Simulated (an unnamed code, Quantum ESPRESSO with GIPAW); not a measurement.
# Shieldings and field gradients in CaClF (Rorisite)

Wanted: NMR shieldings and quadrupolar couplings for each site of CaClF (Rorisite).

Main program and level: Quantum ESPRESSO with GIPAW 8.0dev (patched build); DFT, PBEsol, plane-wave PAW (pslibrary 1.0.0 recipes), scalar-relativistic, GIPAW; a patched development version of the program.

### Step 1. Set-up

The structure is tetragonal, space group P4/nmm (No. 129). Conventional cell: a = 3.894 Å, b = 3.894 Å, c = 6.818 Å, α = 90.00°, β = 90.00°, γ = 90.00°. Nearest to Ca lie 4 F at 2.35 Å and 5 Cl at 2.97 to 3.08 Å. Nearest to Cl lie 5 Ca at 2.97 to 3.08 Å. Nearest to F lie 4 Ca at 2.35 Å. Farther neighbours and most contacts between anions are not listed.

As a file:

```cif
data_structure
_symmetry_space_group_name_H-M 'P 1'
_symmetry_Int_Tables_number 1
_cell_length_a 3.8940
_cell_length_b 3.8940
_cell_length_c 6.8180
_cell_angle_alpha 90.000
_cell_angle_beta 90.000
_cell_angle_gamma 90.000
_cell_volume 103.38
loop_
_atom_site_label
_atom_site_type_symbol
_atom_site_fract_x
_atom_site_fract_y
_atom_site_fract_z
_atom_site_occupancy
Ca1 Ca 0.00000 0.50000 0.80696 1
Ca2 Ca 0.50000 0.00000 0.19304 1
Cl3 Cl 0.00000 0.50000 0.35526 1
Cl4 Cl 0.50000 0.00000 0.64474 1
F5 F 0.50000 0.50000 0.00000 1
F6 F 0.00000 0.00000 0.00000 1
```

The cell is an entry of the Crystallography Open Database; it need not be the form that is stable at ambient conditions.

This structure had its atoms relaxed beforehand (DFT, PBEsol, plane-wave PAW (pslibrary 1.0.0 recipes), Quantum ESPRESSO with GIPAW), starting from the database entry, since shieldings follow bond lengths closely.

### Step 2. Self-consistent run

The shielding is a linear response of the occupied states, which this run provides. It is converged far beyond what an energy needs, since the response uses the wavefunctions themselves. No empty states are asked for: the response is solved without them. The mesh has a spacing of 0.41 Å⁻¹ at most. The PAW files were made with ld1.x from the pslibrary 1.0.0 recipes, with GIPAW reconstruction switched on (the recipe of F slightly mended, as the packaged one fails to give a sound file).

Input file scf.in:

```
&control
  calculation = 'scf'
  prefix = 'x'
  outdir = './tmp/'
  pseudo_dir = './'
/
&system
  ibrav = 0
  nat = 6
  ntyp = 3
  ecutwfc = 55
  ecutrho = 330
  nbnd = 24
/
&electrons
  conv_thr = 1.0d-10
  mixing_beta = 0.7
  electron_maxstep = 100
/
ATOMIC_SPECIES
  Ca 40.078 Ca.pbesol-spn-kjpaw_psl.1.0.0-gipaw.UPF
  Cl 35.450 Cl.pbesol-n-kjpaw_psl.1.0.0-gipaw.UPF
  F 18.998 F.pbesol-n-kjpaw_psl.1.0.0-gipaw.UPF
CELL_PARAMETERS angstrom
  3.89400000 0.00000000 0.00000000
  0.00000000 3.89400000 0.00000000
  0.00000000 0.00000000 6.81800000
ATOMIC_POSITIONS crystal
  Ca 0.00000000 0.50000000 0.80696221
  Ca 0.50000000 0.00000000 0.19303779
  Cl 0.00000000 0.50000000 0.35525941
  Cl 0.50000000 0.00000000 0.64474059
  F 0.50000000 0.50000000 -0.00000000
  F 0.00000000 0.00000000 0.00000000
K_POINTS automatic
  4 4 3 0 0 0
```

The run is started by

```
$ mpirun -np 2 pw.x -nk 2 -in scf.in > scf.out
```

What it wrote:

```text
using ibrav=0 with symmetry is DISCOURAGED, use correct ibrav instead

     bravais-lattice index     =            0
     lattice parameter (alat)  =       7.3586  a.u.
     unit-cell volume          =     697.6627 (a.u.)^3
     number of atoms/cell      =            6
     number of atomic types    =            3
     number of electrons       =        48.00
     number of Kohn-Sham states=           24
     kinetic-energy cutoff     =      55.0000  Ry
     charge density cutoff     =     330.0000  Ry
     scf convergence threshold =      1.0E-10
     mixing beta               =       0.7000
     number of iterations used =            8  plain     mixing
     Exchange-correlation= SLA-PW-PSX-PSC
                           (   1   4  10   8   0   0   0)
[...]
Ca               10.00    40.07800     Ca( 1.00)
     Cl                7.00    35.45000     Cl( 1.00)
     F                 7.00    18.99800     F ( 1.00)

     16 Sym. Ops., with inversion, found ( 8 have fractional translation)
[...]
number of k points=    12
[...]
Dense  grid:    70651 G-vectors     FFT dimensions: (  48,  48,  75)

     Smooth grid:    38473 G-vectors     FFT dimensions: (  36,  36,  64)

     Check: negative core charge=   -0.000002

     Initial potential from superposition of free atoms

     starting charge      47.9908, renormalised to      48.0000
     Starting wfcs are   32 randomized atomic wfcs

     Self-consistent Calculation

     iteration #  1     ecut=    55.00 Ry     beta= 0.70
     Davidson diagonalization with overlap
     ethr =  1.00E-02,  avg # of iterations =  1.4

     total energy              =    -537.63241827 Ry
     estimated scf accuracy    <       0.52039385 Ry

     iteration #  2     ecut=    55.00 Ry     beta= 0.70
     Davidson diagonalization with overlap
     ethr =  1.08E-03,  avg # of iterations =  6.4

     total energy              =    -537.88532335 Ry
     estimated scf accuracy    <       0.77359251 Ry

     iteration #  3     ecut=    55.00 Ry     beta= 0.70
     Davidson diagonalization with overlap
     ethr =  1.08E-03,  avg # of iterations =  4.7

     total energy              =    -538.01140486 Ry
     estimated scf accuracy    <       0.02312505 Ry

[...]
total energy              =    -538.03802788 Ry
[...]
iteration # 25     ecut=    55.00 Ry     beta= 0.70
     Davidson diagonalization with overlap
     ethr =  3.38E-13,  avg # of iterations =  1.8

     total energy              =    -538.03802788 Ry
     estimated scf accuracy    <          1.2E-10 Ry

     iteration # 26     ecut=    55.00 Ry     beta= 0.70
     Davidson diagonalization with overlap
     ethr =  2.46E-13,  avg # of iterations =  3.0

     End of self-consistent calculation
     [one-electron energies left out]

!    total energy              =    -538.03802788 Ry
     total all-electron energy =     -4960.920191 Ry
     estimated scf accuracy    <          5.3E-11 Ry

     The total energy is the sum of the following terms:
     one-electron contribution =    -120.24600387 Ry
     hartree contribution      =      84.61437607 Ry
     xc contribution           =     -64.64126901 Ry
     ewald contribution        =    -211.27406957 Ry
     one-center paw contrib.   =    -226.49106149 Ry

     convergence has been achieved in  26 iterations
[...]
JOB DONE.
```

It converged in 26 cycles to an estimated accuracy of 5e-11 Ry, on 12 irreducible k-points.

### Step 3. Magnetic response

A uniform field breaks periodicity, so gipaw.x applies it as a wave of small q and takes the limit. It solves for the first-order states, builds the induced current and gets the field at each nucleus by Biot–Savart; the PAW spheres add what the smooth waves miss near the nuclei. pawproj makes the reconstruction use the PAW data sets' own projectors.

Input file nmr.in:

```
&inputgipaw
  job = 'nmr'
  prefix = 'x'
  tmp_dir = './tmp/'
  restart_mode = 'from_scratch'
  verbosity = 'low'
  q_gipaw = 0.01
  spline_ps = .true.
  conv_threshold = 1.0d-14
  use_nmr_macroscopic_shape = .false.
  pawproj(1) = .true.
  pawproj(2) = .true.
  pawproj(3) = .true.
/
```

The run is started by

```
$ mpirun -np 2 gipaw.x -in nmr.in > nmr.out
```

What it wrote:

```text
[banner, memory and clock lines left out]
[a note of our patched build left out]

     Parallelizing q-star over 1 images

     IMPORTANT: XC functional enforced from input :
     Exchange-correlation= PBESOL
                           (   1   4  10   8   0   0   0)
     Any further DFT definition will be discarded
     Please, verify this is what you really want

     Check: negative core charge=   -0.000002
[...]
projs nearly linearly dependent: l=0  n1,n2= 1, 2  s=  0.99168239
[...]
alpha_pv=     75.6181 eV

     spline_ps is .false., expect some extrapolation errors

     q-space interpolation up to    66.00 Rydberg

     GIPAW job: nmr
     NMR macroscopic correction: no
[...]
Computing the magnetic susceptibility     isolve=0    ethr=  0.1000E-13
     Starting from scratch
     k-point #    1 of    12      pool #  1
[...]
End of magnetic susceptibility calculation

     f-sum rule (1st term):
           -47.5242          0.0000          0.0000
             0.0000        -47.5242          0.0000
             0.0000          0.0000        -47.5103

     f-sum rule (2nd term):
            -1.5795          0.0000          0.0000
             0.0000         -1.5795          0.0000
             0.0000          0.0000         -1.5761

     f-sum rule (should be   -49.0823):
           -49.1038          0.0000          0.0000
             0.0000        -49.1038          0.0000
             0.0000          0.0000        -49.0864

[... susceptibilities left out ...]
     Contributions to the NMR chemical shifts: -------------------------------

     Macroscopic shape contribution in ppm:                    0.00
             0.0000          0.0000          0.0000
             0.0000          0.0000          0.0000
             0.0000          0.0000          0.0000

     Core contribution in ppm:

     Atom  1  Ca  pos: (  0.000000  0.500000  1.412909)  core sigma:        1264.01
     Atom  2  Ca  pos: (  0.500000  0.000000  0.337990)  core sigma:        1264.01
     Atom  3  Cl  pos: (  0.000000  0.500000  0.622023)  core sigma:        1049.87
     Atom  4  Cl  pos: (  0.500000  0.000000  1.128876)  core sigma:        1049.87
     Atom  5  F   pos: (  0.500000  0.500000  0.000000)  core sigma:         305.83
     Atom  6  F   pos: (  0.000000  0.000000  0.000000)  core sigma:         305.83

     Bare contribution in ppm:

     Atom  1  Ca  pos: (  0.000000  0.500000  1.412909)  bare sigma:         102.14
[...]
Atom  2  Ca  pos: (  0.500000  0.000000  0.337990)  bare sigma:         102.14
[...]
Atom  3  Cl  pos: (  0.000000  0.500000  0.622023)  bare sigma:          62.77
[...]
Atom  4  Cl  pos: (  0.500000  0.000000  1.128876)  bare sigma:          62.77
[...]
Atom  5  F   pos: (  0.500000  0.500000  0.000000)  bare sigma:          64.91
[...]
Atom  6  F   pos: (  0.000000  0.000000  0.000000)  bare sigma:          64.91
[...]
Diamagnetic contribution in ppm:

     Atom  1  Ca  pos: (  0.000000  0.500000  1.412909)  dia sigma:          -3.48
[...]
Atom  2  Ca  pos: (  0.500000  0.000000  0.337990)  dia sigma:          -3.48
[...]
Atom  3  Cl  pos: (  0.000000  0.500000  0.622023)  dia sigma:          -7.96
[...]
Atom  4  Cl  pos: (  0.500000  0.000000  1.128876)  dia sigma:          -7.96
[...]
Atom  5  F   pos: (  0.500000  0.500000  0.000000)  dia sigma:          43.17
[...]
Atom  6  F   pos: (  0.000000  0.000000  0.000000)  dia sigma:          43.17
[...]
Paramagnetic contribution in ppm:

     Atom  1  Ca  pos: (  0.000000  0.500000  1.412909)  para sigma:        -515.45
[...]
Atom  2  Ca  pos: (  0.500000  0.000000  0.337990)  para sigma:        -515.45
[...]
Atom  3  Cl  pos: (  0.000000  0.500000  0.622023)  para sigma:        -510.33
[...]
Atom  4  Cl  pos: (  0.500000  0.000000  1.128876)  para sigma:        -510.33
[...]
Atom  5  F   pos: (  0.500000  0.500000  0.000000)  para sigma:          68.66
[...]
Atom  6  F   pos: (  0.000000  0.000000  0.000000)  para sigma:          68.66
[...]
Paramagnetic US occ-occ contribution in ppm:

     Atom  1  Ca  pos: (  0.000000  0.500000  1.412909)  para_oo sigma:          -1.61
[...]
Atom  2  Ca  pos: (  0.500000  0.000000  0.337990)  para_oo sigma:          -1.61
[...]
Atom  3  Cl  pos: (  0.000000  0.500000  0.622023)  para_oo sigma:           0.47
[...]
Atom  4  Cl  pos: (  0.500000  0.000000  1.128876)  para_oo sigma:           0.47
[...]
Atom  5  F   pos: (  0.500000  0.500000  0.000000)  para_oo sigma:           1.22
[...]
Atom  6  F   pos: (  0.000000  0.000000  0.000000)  para_oo sigma:           1.22
[...]
Paramagnetic US L_R Q_R contribution in ppm:

     Atom  1  Ca  pos: (  0.000000  0.500000  1.412909)  para_lq sigma:         271.37
[...]
Atom  2  Ca  pos: (  0.500000  0.000000  0.337990)  para_lq sigma:         271.37
[...]
Atom  3  Cl  pos: (  0.000000  0.500000  0.622023)  para_lq sigma:         151.20
[...]
Atom  4  Cl  pos: (  0.500000  0.000000  1.128876)  para_lq sigma:         151.20
[...]
Atom  5  F   pos: (  0.500000  0.500000  0.000000)  para_lq sigma:        -314.09
[...]
Atom  6  F   pos: (  0.000000  0.000000  0.000000)  para_lq sigma:        -314.09
[...]
Total NMR chemical shifts in ppm: ---------------------------------------
     (adopting the Simpson convention for anisotropy and asymmetry)-----------

     Atom  1  Ca  pos: (  0.000000  0.500000  1.412909)  Total sigma:        1116.99
          1125.4565          0.0000         -0.0000
            -0.0000       1125.4565          0.0000
            -0.0000          0.0000       1100.0619

     Ca      1    anisotropy:    -25.39    eta:    0.0000
[...]
Atom  2  Ca  pos: (  0.500000  0.000000  0.337990)  Total sigma:        1116.99
[... its tensor is left out ...]
     Atom  3  Cl  pos: (  0.000000  0.500000  0.622023)  Total sigma:         746.02
           749.2095         -0.0000          0.0000
            -0.0000        749.2095          0.0000
             0.0000          0.0000        739.6476

     Cl      3    anisotropy:     -9.56    eta:    0.0000
[...]
Atom  4  Cl  pos: (  0.500000  0.000000  1.128876)  Total sigma:         746.02
[... its tensor is left out ...]
     Atom  5  F   pos: (  0.500000  0.500000  0.000000)  Total sigma:         169.69
           156.0629         -0.0000          0.0000
             0.0000        156.0629         -0.0000
             0.0000         -0.0000        196.9566

     F       5    anisotropy:     40.89    eta:    0.0000
[...]
Atom  6  F   pos: (  0.000000  0.000000  0.000000)  Total sigma:         169.69
[... its tensor is left out ...]
```

The f-sum rule is met to 0.022 of 49.1 (0.04 %). Converged shieldings require that this miss be small, but a small miss does not prove them.

From the symmetric part of each tensor, with principal values σ11 ≤ σ22 ≤ σ33: σ_iso is their mean, the span is σ33 − σ11 and the skew 3(σ_iso − σ22)/span. (gipaw.x prints an anisotropy in another convention.)

| site | atom no. | atoms in cell | σ_iso (ppm) | span (ppm) | skew |
| --- | --- | --- | --- | --- | --- |
| Ca | 1 | 2 | 1117 | 25 | -1.00 |
| Cl | 3 | 2 | 746.0 | 9.6 | -1.00 |
| F | 5 | 2 | 169.7 | 40.9 | 1.00 |

The macroscopic shape term is switched off. For a spherical sample the valence susceptibility of this run would add about 10 ppm to every site, a rough estimate, since the susceptibility converges slowly and lacks part of the PAW terms. Differences within the crystal don't depend on it, but shieldings of different compounds can't be compared to better than a few ppm without it.

An axis of order three or more runs through Ca, Cl and F, so two principal values coincide and the skew is ±1. In this run the largest span is that of F (site symmetry -4m2), with principal values 156.1, 156.1 and 197.0 ppm.

### Step 4. Quadrupolar couplings

43Ca and 35Cl have a quadrupole moment, which couples to the field gradient and broadens the lines. The gradient is a property of the ground-state density and needs no response; it is taken from a second code that counts the whole PAW charge. C_Q = eQV_zz/h, with Q = -0.0408 barn for 43Ca, -0.08112 barn for 35Cl.

This step: DFT, PBEsol, plane-wave PAW, default files (PAW set soft_2), scalar-relativistic, field gradients (unnamed code), on the same atoms.

Input file input.yaml:

```yaml
crystal:
  lattice:
    - [3.894, 0.0, 0.0]
    - [0.0, 3.894, 0.0]
    - [0.0, 0.0, 6.818]
  atoms:
    - { symbol: Ca, position: [0.0, 0.5, 0.8069622133] }
    - { symbol: Ca, position: [0.5, 0.0, 0.1930377867] }
    - { symbol: Cl, position: [0.0, 0.5, 0.3552594085] }
    - { symbol: Cl, position: [0.5, 0.0, 0.6447405915] }
    - { symbol: F, position: [0.5, 0.5, 0.0] }
    - { symbol: F, position: [0.0, 0.0, 0.0] }
kpoints:
  mp_grid: { grid: [5, 5, 3] }
scf:
  occupations: { method: fixed }
hamiltonian:
  xc: pbesol
output:
  forces: false
  stress: false
  efg: { quadrupole_moments_barn: { Ca: -0.0408, Cl: -0.08112 } }
  write_density: true
  write_potential: true
  elf: true
  volumetric_format: npy
```

The run is started by

```
$ dft run input.yaml --threads 2 --pin off --max-ram 4096MiB --backend cpu --events-out ev --progress --plain --runs-dir out
```

What it wrote:

```text
[... set-up, SCF cycles and energies left out ...]
--- PAW observables at the nuclei: V_zz in 10²¹ V/m², potentials from the cell's mean, atoms counted from 1 ---
  atom   1  Ca V_zz =    +0.664301   η = 0.0000   by run symmetry: allowed   C_q = -0.6554 MHz
  atom   2  Ca V_zz =    +0.664301   η = 0.0000   by run symmetry: allowed   C_q = -0.6554 MHz
  atom   3  Cl V_zz =    -1.949450   η = 0.0000   by run symmetry: allowed   C_q = +3.8238 MHz
  atom   4  Cl V_zz =    -1.949450   η = 0.0000   by run symmetry: allowed   C_q = +3.8238 MHz
  atom   5  F  V_zz =    +0.454025   η = 0.0000   by run symmetry: allowed
  atom   6  F  V_zz =    +0.454025   η = 0.0000   by run symmetry: allowed
--- Band table (eV; the first three rows and the last of 12) ---
  k-point 0: bands = ["-33.1415", "-33.1156", "-17.0163", "-16.1991", "-14.2314", "-14.2314", "-14.1889", "-14.1679", "-14.1679", "-13.8323", "-8.3166", "-7.7130", "1.0962", "1.0962", "1.1205", "1.7136", "2.6067", "2.6067", "3.0183", "3.6001", "3.6001", "4.6222", "4.6632", "4.6632", "10.2286", "10.8040", "11.1203", "11.5975", "11.8583", "12.0415"]
  k-point 1: bands = ["-33.1412", "-33.1159", "-17.0164", "-16.1990", "-14.2303", "-14.2303", "-14.2074", "-14.1691", "-14.1691", "-13.8116", "-8.3402", "-7.6833", "1.0116", "1.0952", "1.0952", "1.7107", "2.5731", "2.5731", "3.3589", "3.6672", "3.6672", "4.2075", "4.6400", "4.6400", "10.5403", "11.4063", "11.5027", "11.6330", "11.6624", "12.1110"]
  k-point 2: bands = ["-33.1361", "-33.1152", "-16.9860", "-16.3504", "-14.2212", "-14.2192", "-14.1920", "-14.1698", "-14.1394", "-13.7949", "-8.2175", "-7.7089", "1.0987", "1.2087", "1.2114", "1.6720", "2.3597", "2.4161", "3.1890", "3.3386", "3.6794", "4.2490", "4.5371", "4.6225", "10.8572", "11.3063", "11.5279", "11.6838", "11.8431", "12.0740"]
  k-point 11: bands = ["-33.1148", "-33.1124", "-16.8819", "-16.8140", "-14.2766", "-14.2491", "-14.2398", "-14.2206", "-13.7687", "-13.7358", "-7.8613", "-7.7965", "0.6788", "0.8375", "1.6442", "1.6783", "2.5635", "2.6419", "2.6677", "2.7746", "3.6603", "3.9835", "4.0296", "4.2412", "11.8530", "11.9295", "12.1990", "12.3467", "12.5402", "12.6798"]

[the lines on potentials at the nuclei are left out]
```

The job ended after 1.6 s (2 threads; peak memory 0.37 GiB).

gipaw.x (job efg) gives them too; on PAW files it lacks the augmentation charge of neighbouring atoms. V_zz in 10²¹ V/m²:

| site | unnamed code | gipaw.x | η_Q, first | η_Q, second |
| --- | --- | --- | --- | --- |
| Ca | 0.664 | 0.591 | 0.00 | 0.00 |
| Cl | -1.949 | -1.690 | 0.00 | 0.00 |
| F | 0.454 | -0.002 | 0.00 | 0.00 |

Among gradients over 0.05 the ratio is farthest from one on F, even in sign; the first column is used below.

Among nuclei of half-integer spin the second-order effect is largest for 35Cl on Cl (spin 3/2, C_Q 3.82 MHz): at 9.4 T it moves the centre of gravity of the MAS line by -237 ppm from δ_iso, and by a quarter of that at twice the field, by δ_Q = −(3/40)(C_Q/ν0)²(1 + η²/3)[I(I+1) − 3/4]/[I²(2I−1)²] × 10⁶ ppm with ν0 = 39.3 MHz.

(Continued in part 2 of 2.)

[Banner, clock, file and message-heading lines were taken out of the pw.x and gipaw.x logs.]

[Logs are printed without paths, hosts, clocks, repeated set-up lines and the standing remarks that a program may print on its own settings, such as how far it seeks lower states.]

[Hosts, paths, dates, database ids (printed as entryN), source tags and the programs' standing remarks are cut or masked in the printed files.]

[Where no reference line passes its bar on scatter, no shift is given, so a measured shift of this compound may stand uncompared.]
